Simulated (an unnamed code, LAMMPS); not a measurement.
**Glassy 41CaO-59Al2O3 (mol %) (109 atoms): a short ab initio trajectory**

Aim: follow glassy 41CaO-59Al2O3 (mol %) (109 atoms) for a short time with forces from DFT, then look at structure and electrons in the last frame.

Program: the unnamed code. Level of theory: Kohn-Sham DFT, PBE, PAW (set soft_2), plane waves. Results are calculated unless marked as measured.

This is a report of a sequence of runs, with most program output left out.

## (1) Starting point

The cell holds 109 atoms: 12 Ca, 34 Al and 63 O. Cell: a = 10.683 Å, b = 10.683 Å, c = 10.683 Å, α = 90.0°, β = 90.0°, γ = 90.0°. 109 atoms (12 Ca, 34 Al, 63 O) placed at random at 3.15 g/cm³, melted at 4000 K for 10 ps at fixed volume with the Morse and Coulomb pair potential with partial charges (Pedone, Malavasi, Menziani, Cormack and Segre, J. Phys. Chem. B 110, 11780 (2006)). Quenched from 4000 K to 300 K at 10 K/ps and fixed volume, held 10 ps at zero pressure.

Limits known from the start: The quench rate of 10 K/ps far exceeds what a furnace or splat quench reaches, so expect more defects and frozen-in strain than in a real sample. The starting topology of bonds comes from the classical model. The Brillouin zone is sampled at Γ only, in a cell whose shortest periodic width is 11 Å.

## (2) The classical run that made the cell

A classical potential supplies the starting structure, since it reaches far longer times than DFT.

This step: classical MD, Morse and Coulomb pair potential with partial charges (Pedone, Malavasi, Menziani, Cormack and Segre, J. Phys. Chem. B 110, 11780 (2006)) (LAMMPS 22 Jul 2025 - Update 4).

in.lmp reads:

```
# melt-quench of Ca12Al34O63
units metal
atom_style charge
boundary p p p
region box block 0 10.8250 0 10.8250 0 10.8250
create_box 3 box
mass 1 40.0780   # Ca
mass 2 26.9815   # Al
mass 3 15.9990   # O
create_atoms 1 random 12 96001 NULL overlap 1.5 maxtry 2000
create_atoms 2 random 34 96008 NULL overlap 1.5 maxtry 2000
create_atoms 3 random 63 96015 NULL overlap 1.5 maxtry 2000
pair_style hybrid/overlay pedone 5.5 coul/long 8.0
pair_coeff * * coul/long
pair_coeff 1 3 pedone 0.030211 2.241334 2.923245 5   # Ca-O
pair_coeff 2 3 pedone 0.361581 1.900442 2.164818 0.9   # Al-O
pair_coeff 3 3 pedone 0.042395 1.379316 3.618701 22   # O-O
set type 1 charge 1.2
set type 2 charge 1.8
set type 3 charge -1.2
kspace_style pppm 1.0e-4
neigh_modify delay 0 every 1 check yes
thermo_style custom step time temp pe press density
thermo_modify norm yes
timestep 0.002
thermo 100
min_style cg
minimize 1e-4 1e-4 200 2000
reset_timestep 0
velocity all create 4000 96002 mom yes dist gaussian
fix lim all nve/limit 0.05
fix lan all langevin 4000 4000 0.2 96003 zero yes
thermo 500
run 1000 post no
# [... 7 lines left out ...]
fix md all nvt temp 4000 300 0.2
run 185000 post no
unfix md
thermo 1666
fix md all npt temp 300 300 0.2 iso 0 0 2
run 5000 post no
unfix md
write_dump all custom glass.dump id type xs ys zs modify sort id
```

Command:

```sh
$ lmp -in in.lmp -log none -nocite
```

## (3) Single point at the start

The forces at the start show how far the geometry lies from a minimum of this functional.

input.yaml reads:

```yaml
crystal:
  lattice:
    - [10.68342, 0.0, 0.0]
    - [0.0, 10.68342, 0.0]
    - [0.0, 0.0, 10.68342]
  atoms:
    - { symbol: Ca, position: [0.12831, 0.25936, 0.73283] }
    - { symbol: Ca, position: [0.48887, 0.2898, 0.16799] }
    - { symbol: Ca, position: [0.5055, 0.93502, 0.17038] }
    - { symbol: Ca, position: [0.3923, 0.81749, 0.57197] }
    - { symbol: Ca, position: [0.29506, 0.58547, 0.04777] }
    - { symbol: Ca, position: [0.08069, 0.12526, 0.18503] }
    - { symbol: Ca, position: [0.25386, 0.37263, 0.37652] }
    - { symbol: Ca, position: [0.21632, 0.84192, 0.2584] }
    - { symbol: Ca, position: [0.33472, 0.05687, 0.40342] }
    - { symbol: Ca, position: [0.27148, 0.26308, 0.97198] }
    - { symbol: Ca, position: [0.26862, 0.97757, 0.98855] }
    - { symbol: Ca, position: [0.4605, 0.78844, 0.8747] }
    - { symbol: Al, position: [0.07709, 0.77331, 0.86419] }
    - { symbol: Al, position: [0.94475, 0.09608, 0.92283] }
    - { symbol: Al, position: [0.70789, 0.27722, 0.83892] }
    - { symbol: Al, position: [0.88845, 0.92326, 0.67849] }
    - { symbol: Al, position: [0.79228, 0.18867, 0.56622] }
    - { symbol: Al, position: [0.03134, 0.5118, 0.62931] }
    - { symbol: Al, position: [0.57742, 0.78237, 0.37475] }
    - { symbol: Al, position: [0.6346, 0.54116, 0.86156] }
    - { symbol: Al, position: [0.89115, 0.59791, 0.02877] }
    - { symbol: Al, position: [0.05919, 0.60021, 0.30787] }
    - { symbol: Al, position: [0.07776, 0.07003, 0.52189] }
    - { symbol: Al, position: [0.08427, 0.78366, 0.56351] }
    - { symbol: Al, position: [0.73912, 0.42035, 0.35437] }
    - { symbol: Al, position: [0.33683, 0.07451, 0.6954] }
    - { symbol: Al, position: [0.76428, 0.21442, 0.14754] }
    - { symbol: Al, position: [0.95903, 0.89803, 0.09639] }
    - { symbol: Al, position: [0.26114, 0.59325, 0.75246] }
    - { symbol: Al, position: [0.8417, 0.68763, 0.48692] }
    - { symbol: Al, position: [0.89589, 0.93515, 0.36042] }
    - { symbol: Al, position: [0.57374, 0.59982, 0.11948] }
    - { symbol: Al, position: [0.59672, 0.02064, 0.67276] }
    - { symbol: Al, position: [0.9279, 0.39493, 0.87753] }
    - { symbol: Al, position: [0.73511, 0.4542, 0.60884] }
    - { symbol: Al, position: [0.59055, 0.10211, 0.96123] }
    - { symbol: Al, position: [0.02035, 0.37965, 0.15234] }
    - { symbol: Al, position: [0.37115, 0.61069, 0.32233] }
    - { symbol: Al, position: [0.75251, 0.8409, 0.93417] }
    - { symbol: Al, position: [0.98799, 0.30605, 0.44018] }
    - { symbol: Al, position: [0.52814, 0.29898, 0.49323] }
    - { symbol: Al, position: [0.42917, 0.34559, 0.78212] }
    - { symbol: Al, position: [0.48508, 0.54308, 0.57059] }
    - { symbol: Al, position: [0.66587, 0.07661, 0.36135] }
    - { symbol: Al, position: [0.66247, 0.72259, 0.67965] }
    - { symbol: Al, position: [0.78333, 0.70772, 0.22326] }
    - { symbol: O, position: [0.64928, 0.18473, 0.48326] }
    - { symbol: O, position: [0.95687, 0.64311, 0.18347] }
    - { symbol: O, position: [0.58635, 0.70088, 0.51221] }
    - { symbol: O, position: [0.87194, 0.53594, 0.59167] }
    - { symbol: O, position: [0.6327, 0.9337, 0.96887] }
    - { symbol: O, position: [0.2163, 0.68885, 0.86818] }
    - { symbol: O, position: [0.45565, 0.52885, 0.20592] }
    - { symbol: O, position: [0.57761, 0.86557, 0.70477] }
    - { symbol: O, position: [0.63707, 0.55853, 0.68718] }
    - { symbol: O, position: [0.1817, 0.34911, 0.1367] }
    - { symbol: O, position: [0.62709, 0.43374, 0.4798] }
    - { symbol: O, position: [0.78698, 0.58159, 0.35394] }
    - { symbol: O, position: [0.10121, 0.14203, 0.93748] }
    - { symbol: O, position: [0.73989, 0.59162, 0.08776] }
    - { symbol: O, position: [0.81897, 0.07073, 0.35978] }
    - { symbol: O, position: [0.64798, 0.10719, 0.19956] }
    - { symbol: O, position: [0.07839, 0.87105, 0.99834] }
    - { symbol: O, position: [0.76023, 0.02818, 0.62426] }
    - { symbol: O, position: [0.2136, 0.60094, 0.26976] }
    - { symbol: O, position: [0.96997, 0.45192, 0.02457] }
    - { symbol: O, position: [0.40298, 0.6334, 0.69487] }
    - { symbol: O, position: [0.61209, 0.72869, 0.22766] }
    - { symbol: O, position: [0.37397, 0.79685, 0.07748] }
    - { symbol: O, position: [0.68037, 0.35254, 0.23071] }
    - { symbol: O, position: [0.07888, 0.16964, 0.38964] }
    - { symbol: O, position: [0.45565, 0.06545, 0.59774] }
    - { symbol: O, position: [0.01622, 0.90496, 0.24962] }
    - { symbol: O, position: [0.40148, 0.76062, 0.35588] }
    - { symbol: O, position: [0.01116, 0.68236, 0.44297] }
    - { symbol: O, position: [0.83525, 0.32772, 0.44015] }
    - { symbol: O, position: [0.27522, 0.0335, 0.20626] }
    - { symbol: O, position: [0.14233, 0.6219, 0.6433] }
    [... 25 atom lines left out ...]
    - { symbol: O, position: [0.95432, 0.6841, 0.91937] }
    - { symbol: O, position: [0.20733, 0.09815, 0.60009] }
    - { symbol: O, position: [0.91536, 0.26082, 0.17214] }
    - { symbol: O, position: [0.90045, 0.0484, 0.0677] }
    - { symbol: O, position: [0.69237, 0.71419, 0.84692] }
    - { symbol: O, position: [0.96113, 0.16492, 0.59719] }
kpoints:
  mp_grid: { grid: [1, 1, 1] }
hamiltonian:
  xc: pbe
scf:
  occupations: { method: gaussian, width: 0.025 }
output:
  forces: true
```

Command:

```sh
$ dft run input.yaml --threads 4 --pin off --max-ram 8192MiB --backend cpu --events-out ev --progress --plain --runs-dir out
```

Run time: 8.8 s. Hardware: 4 threads of Intel Xeon Platinum 8375C at 2.90GHz (Ice Lake), shared host; peak memory 1.7 GiB; 31 s of CPU time.

Numbers from this run:

```yaml
free_energy: -75973.8233 eV
free_energy_per_atom: -697.0076 eV/atom
scf_cycles: 10
r_m_s_force_component: 1.13 eV/Å
longest_force: 5.318 eV/Å
fermi_energy: 8.29 eV
```

The r.m.s. force component of 1.1 eV/Å sets the starting point.

Neighbours are counted within 2.33 Å (O-Al), 3.18 Å (O-Ca).

Length of the force by element and coordination:

| element | coordination | atoms | mean length of the force (eV/Å) | spread | least | most |
| --- | --- | --- | --- | --- | --- | --- |
| Al | all | 34 | 2.02 | 0.744 | 0.766 | 3.97 |
| Al | 4 | 24 | 2.00 | 0.710 | 0.766 | 3.97 |
| Al | 5 | 7 | 2.16 | 0.823 | 1.15 | 3.29 |
| Al | 6 | 3 | 1.86 | 0.763 | 0.933 | 2.80 |
| Ca | all | 12 | 0.945 | 0.308 | 0.437 | 1.40 |
| Ca | 5 | 1 | 0.852 | 0 | 0.852 | 0.852 |
| Ca | 6 | 2 | 1.02 | 0.308 | 0.711 | 1.33 |
| Ca | 7 | 5 | 0.914 | 0.303 | 0.437 | 1.28 |
| Ca | 8 | 4 | 0.968 | 0.341 | 0.502 | 1.40 |
| O | all | 63 | 1.76 | 0.923 | 0.343 | 5.32 |
| O | 2 | 2 | 2.44 | 0.0935 | 2.35 | 2.54 |
| O | 3 | 25 | 1.57 | 0.734 | 0.471 | 3.40 |
| O | 4 | 26 | 1.89 | 1.06 | 0.821 | 5.32 |
| O | 5 | 10 | 1.73 | 0.931 | 0.343 | 3.67 |

## (4) Dynamics at 300 K

A Nosé–Hoover thermostat steers the temperature while disturbing the dynamics little. The time step is 1.0 fs.

Edit input.yaml of step 3 so:

```diff
@@ -15 +15,8 @@
   forces: true
+md:
+  timestep: 1.0
+  n_steps: 274
+  ensemble: nvt_nose_hoover
+  temperature: 300
+  initial_velocities: maxwell_boltzmann
+  seed: 8100
```

Elapsed: 18 min, on 4 threads; peak memory 1.8 GiB; 67 min of CPU time.

The program notes that it switched symmetry off.

Rows from the run:

| time (fs) | T (K) | potential (meV/atom) | conserved (meV/atom) |
| --- | --- | --- | --- |
| 0.0 | 300 | 0.0 | 0.00 |
| 18.0 | 478 | -23.6 | -0.07 |
| 37.0 | 405 | -17.0 | -0.07 |
| 55.0 | 440 | -25.0 | -0.09 |
| 73.0 | 415 | -25.1 | -0.09 |
| 91.0 | 456 | -33.1 | -0.10 |
| 110.0 | 344 | -21.5 | -0.08 |
| 128.0 | 382 | -28.7 | -0.09 |
| 146.0 | 376 | -30.4 | -0.11 |
| 164.0 | 349 | -29.5 | -0.10 |
| 183.0 | 370 | -35.0 | -0.10 |
| 201.0 | 336 | -33.1 | -0.11 |
| 219.0 | 351 | -37.2 | -0.13 |
| 237.0 | 306 | -33.2 | -0.11 |
| 256.0 | 333 | -38.4 | -0.11 |
| 274.0 | 321 | -38.8 | -0.11 |

Mean square displacement from the first frame to the last: Ca 0.050 Å², Al 0.031 Å², O 0.041 Å².

The mean square displacement by time lag:

| time lag (fs) | Al (Å²) | Ca (Å²) | O (Å²) |
| --- | --- | --- | --- |
| 1.0 | 3.3e-5 | 2.1e-5 | 6.1e-5 |
| 6.0 | 0.00115 | 7.6e-4 | 0.00215 |
| 12.0 | 0.00426 | 0.00297 | 0.00782 |
| 18.0 | 0.00843 | 0.00645 | 0.0151 |
| 23.0 | 0.0120 | 0.0101 | 0.0209 |
| 29.0 | 0.0159 | 0.0151 | 0.0265 |
| 35.0 | 0.0191 | 0.0204 | 0.0306 |
| 40.0 | 0.0213 | 0.0249 | 0.0332 |
| 46.0 | 0.0238 | 0.0302 | 0.0359 |
| 52.0 | 0.0261 | 0.0350 | 0.0386 |
| 57.0 | 0.0278 | 0.0387 | 0.0408 |
| 63.0 | 0.0295 | 0.0427 | 0.0429 |
| 69.0 | 0.0307 | 0.0462 | 0.0442 |
| 74.0 | 0.0314 | 0.0488 | 0.0448 |
| 80.0 | 0.0320 | 0.0515 | 0.0453 |
| 86.0 | 0.0325 | 0.0537 | 0.0458 |
| 91.0 | 0.0329 | 0.0553 | 0.0463 |
| 97.0 | 0.0333 | 0.0569 | 0.0469 |
| 103.0 | 0.0336 | 0.0580 | 0.0471 |
| 108.0 | 0.0338 | 0.0587 | 0.0470 |
| 114.0 | 0.0339 | 0.0592 | 0.0465 |
| 120.0 | 0.0338 | 0.0595 | 0.0462 |
| 125.0 | 0.0336 | 0.0598 | 0.0460 |
| 131.0 | 0.0334 | 0.0600 | 0.0461 |
| 137.0 | 0.0332 | 0.0603 | 0.0462 |

Over the second half of 274 fs the temperature averages 342 K with swings of 27 K r.m.s. The conserved energy stays within 0.13 meV/atom, peak to peak. From first frame to last Ca has the largest mean square displacement, 0.050 Å² at the end; the farthest move is 0.45 Å. The count of bonds goes from 235 in the first frame to 238 in the last, by one set of cutoffs: 3 pairs passed out of them and 6 came within. The run spans 0.27 ps, too short for its means to be equilibrium values.

## (5) Structure statistics late in the run

The g(r) is a mean over the second half; what follows it is taken at the last frame.

Bonds before and after, by the cutoffs listed below:

| pair | bonds before | bonds after | mean before (Å) | mean after (Å) | spread before (Å) | spread after (Å) |
| --- | --- | --- | --- | --- | --- | --- |
| O-Al | 151 | 155 | 1.813 | 1.838 | 0.141 | 0.127 |
| O-Ca | 84 | 83 | 2.521 | 2.476 | 0.218 | 0.230 |

Density 3.28 g/cm³, 11.19 Å³ an atom.

Mean of 14 frames. g(r), total and by pair (bins of 0.2 Å):

| r (Å) | total | O-O | O-Al | O-Ca | Al-Al | Al-Ca | Ca-Ca |
| --- | --- | --- | --- | --- | --- | --- | --- |
| 1.60 | 0.16 | 0.00 | 0.45 | 0.00 | 0.00 | 0.00 | 0.00 |
| 1.80 | 2.97 | 0.00 | 8.23 | 0.00 | 0.00 | 0.00 | 0.00 |
| 2.00 | 0.56 | 0.00 | 1.52 | 0.11 | 0.00 | 0.00 | 0.00 |
| 2.20 | 0.42 | 0.00 | 0.21 | 2.71 | 0.00 | 0.00 | 0.00 |
| 2.40 | 0.58 | 0.44 | 0.11 | 3.06 | 0.00 | 0.00 | 0.00 |
| 2.60 | 1.00 | 2.03 | 0.11 | 1.97 | 0.36 | 0.00 | 0.00 |
| 2.80 | 1.40 | 2.87 | 0.33 | 0.79 | 1.87 | 0.60 | 0.00 |
| 3.00 | 1.31 | 2.10 | 0.47 | 0.27 | 2.50 | 2.12 | 1.30 |
| 3.20 | 1.12 | 1.06 | 0.68 | 0.25 | 3.15 | 1.78 | 4.96 |
| 3.40 | 1.09 | 0.93 | 1.06 | 0.44 | 1.97 | 1.35 | 4.29 |
| 3.60 | 0.86 | 0.62 | 1.13 | 0.42 | 0.89 | 1.19 | 1.83 |
| 3.80 | 0.83 | 0.57 | 1.18 | 0.58 | 0.51 | 0.99 | 1.76 |
| 4.00 | 0.99 | 0.58 | 1.59 | 0.91 | 0.51 | 0.69 | 0.86 |
| 4.20 | 1.04 | 0.67 | 1.56 | 1.27 | 0.40 | 0.62 | 0.65 |
| 4.40 | 1.06 | 0.81 | 1.45 | 1.17 | 0.77 | 0.50 | 1.50 |
| 4.60 | 1.02 | 1.01 | 1.12 | 1.32 | 0.73 | 0.29 | 1.25 |
| 4.80 | 0.96 | 1.08 | 0.82 | 1.25 | 1.04 | 0.51 | 0.94 |
| 5.00 | 1.00 | 1.27 | 0.70 | 1.08 | 1.20 | 0.85 | 0.85 |
| 5.20 | 0.98 | 1.27 | 0.62 | 1.11 | 1.17 | 1.06 | 0.50 |

Bonds by pair of elements; cutoffs follow the first minimum of g(r), held within bounds set by covalent radii, and pairs that aren't listed don't count as bonded:

| pair A-B | cutoff (Å) | bonds | mean length (Å) | spread (Å) | shortest (Å) | B about A | A about B |
| --- | --- | --- | --- | --- | --- | --- | --- |
| O-Al | 2.49 | 155 | 1.84 | 0.127 | 1.64 | 2.46 | 4.56 |
| O-Ca | 3.18 | 83 | 2.48 | 0.23 | 2.12 | 1.32 | 6.92 |

How many atoms have how many bonded neighbours:

| element | mean | 2 | 3 | 4 | 5 | 6 | 7 | 8 |
| --- | --- | --- | --- | --- | --- | --- | --- | --- |
| Al | 4.56 | 0 | 0 | 19 | 11 | 4 | 0 | 0 |
| Ca | 6.92 | 0 | 0 | 0 | 1 | 2 | 6 | 3 |
| O | 3.78 | 1 | 22 | 30 | 10 | 0 | 0 | 0 |

Bond angles, per cent of each kind in bins of 5°:

| angle (°) | O-Al-O | O-Ca-O | Al-O-Ca | Al-O-Al | Ca-O-Ca |
| --- | --- | --- | --- | --- | --- |
| 50–55 | 0.0 | 0.4 | 0.0 | 0.0 | 0.0 |
| 55–60 | 0.0 | 2.4 | 0.0 | 0.0 | 1.4 |
| 60–65 | 0.4 | 8.0 | 0.0 | 0.0 | 0.0 |
| 65–70 | 0.0 | 10.0 | 0.7 | 0.7 | 1.4 |
| 70–75 | 1.1 | 8.0 | 2.9 | 0.0 | 1.4 |
| 75–80 | 3.9 | 4.8 | 4.3 | 0.7 | 8.5 |
| 80–85 | 6.3 | 6.4 | 7.2 | 2.2 | 16.9 |
| 85–90 | 10.9 | 5.2 | 13.8 | 2.9 | 8.5 |
| 90–95 | 10.9 | 7.6 | 13.8 | 8.0 | 18.3 |
| 95–100 | 8.8 | 3.2 | 8.0 | 7.2 | 5.6 |
| 100–105 | 10.6 | 4.0 | 5.8 | 10.1 | 7.0 |
| 105–110 | 13.0 | 4.8 | 9.4 | 6.5 | 4.2 |
| 110–115 | 9.2 | 2.4 | 5.1 | 9.4 | 2.8 |
| 115–120 | 5.6 | 3.6 | 2.2 | 6.5 | 4.2 |
| 120–125 | 3.9 | 5.2 | 2.9 | 8.7 | 1.4 |
| 125–130 | 1.8 | 4.4 | 4.3 | 11.6 | 1.4 |
| 130–135 | 2.5 | 4.0 | 9.4 | 10.9 | 1.4 |
| 135–140 | 1.4 | 1.6 | 2.9 | 4.3 | 1.4 |
| 140–145 | 1.1 | 2.8 | 2.9 | 5.1 | 2.8 |
| 145–150 | 0.0 | 2.0 | 1.5 | 3.6 | 4.2 |
| 150–155 | 0.7 | 2.8 | 1.5 | 0.7 | 0.0 |
| 155–160 | 1.1 | 1.6 | 0.7 | 0.0 | 1.4 |
| 160–165 | 3.5 | 2.0 | 0.0 | 0.0 | 4.2 |
| 165–170 | 2.1 | 2.4 | 0.7 | 0.7 | 1.4 |
| 170–175 | 1.4 | 0.4 | 0.0 | 0.0 | 0.0 |

Bond angles (no mean is given where the spread exceeds 20°):

| angle | count | mean (°) | spread (°) |
| --- | --- | --- | --- |
| O-Al-O | 284 | - | - |
| O-Ca-O | 250 | - | - |
| Al-O-Ca | 138 | - | - |
| Al-O-Al | 138 | 116 | 18.1 |
| Ca-O-Ca | 71 | - | - |

Oxygen atoms by the number of network formers (Si, P, Ge, B, Al, As, Ga) bound to them:

| network formers bound to O | O atoms | per cent |
| --- | --- | --- |
| 0 | 2 | 3.2 |
| 1 | 5 | 7.9 |
| 2 | 24 | 38.1 |
| 3 | 26 | 41.3 |
| 4 | 6 | 9.5 |

Network units: each former by its oxygen neighbours and how many of them bridge to another former:

| former | O neighbours | bridging O | atoms |
| --- | --- | --- | --- |
| Al | 4 | 3 | 5 |
| Al | 4 | 4 | 14 |
| Al | 5 | 5 | 11 |
| Al | 6 | 6 | 4 |

Bond length by coordination (bonds to H left out):

| element | coordination | atoms | mean bond length (Å) |
| --- | --- | --- | --- |
| Al | 4 | 19 | 1.77 |
| Al | 5 | 11 | 1.89 |
| Al | 6 | 4 | 1.93 |
| Ca | 5 | 1 | 2.35 |
| Ca | 6 | 2 | 2.44 |
| Ca | 7 | 6 | 2.48 |
| Ca | 8 | 3 | 2.51 |
| O | 2 | 1 | 1.66 |
| O | 3 | 22 | 1.85 |
| O | 4 | 30 | 2.07 |
| O | 5 | 10 | 2.33 |

Rings of the network by King's shortest-path rule, up to 12 atoms, one path for each pair of neighbours; H, halogens, alkali and alkaline-earth atoms are left out, and the last column divides by all other atoms, bonded or not:

| ring size (atoms) | rings | per network atom |
| --- | --- | --- |
| 4 | 20 | 0.206 |
| 6 | 44 | 0.454 |
| 8 | 59 | 0.608 |
| 10 | 25 | 0.258 |
| 12 | 13 | 0.134 |

First main peaks of g(r), for some of the pairs, lie near 2.8 Å (O-O), 1.8 Å (O-Al), 2.3 Å (O-Ca), 3.2 Å (Al-Al) and 3.1 Å (Al-Ca). By these cutoffs 56 % of Al atoms have 4, 50 % of Ca atoms have 7 and 48 % of O atoms have 4 bonded neighbours. 38 % of the oxygens bridge two formers (Al) and 8 % are non-bridging; 41 % join three; 10 % join four; 3 % join none. The commonest Al unit has 4 oxygens, 4 of them shared with other formers (14 of 34 atoms). Rings of 8 atoms are the most common (37 % of those counted); sizes run from 4 to 12, where the search stops.

(Part 1 of 2 ends here.)

[Logs are printed without paths, hosts, clocks, repeated set-up lines and the standing remarks that a program may print on its own settings, such as how far it seeks lower states.]

[Hosts, paths, dates, database ids (printed as entryN), source tags and the programs' standing remarks are cut or masked in the printed files.]
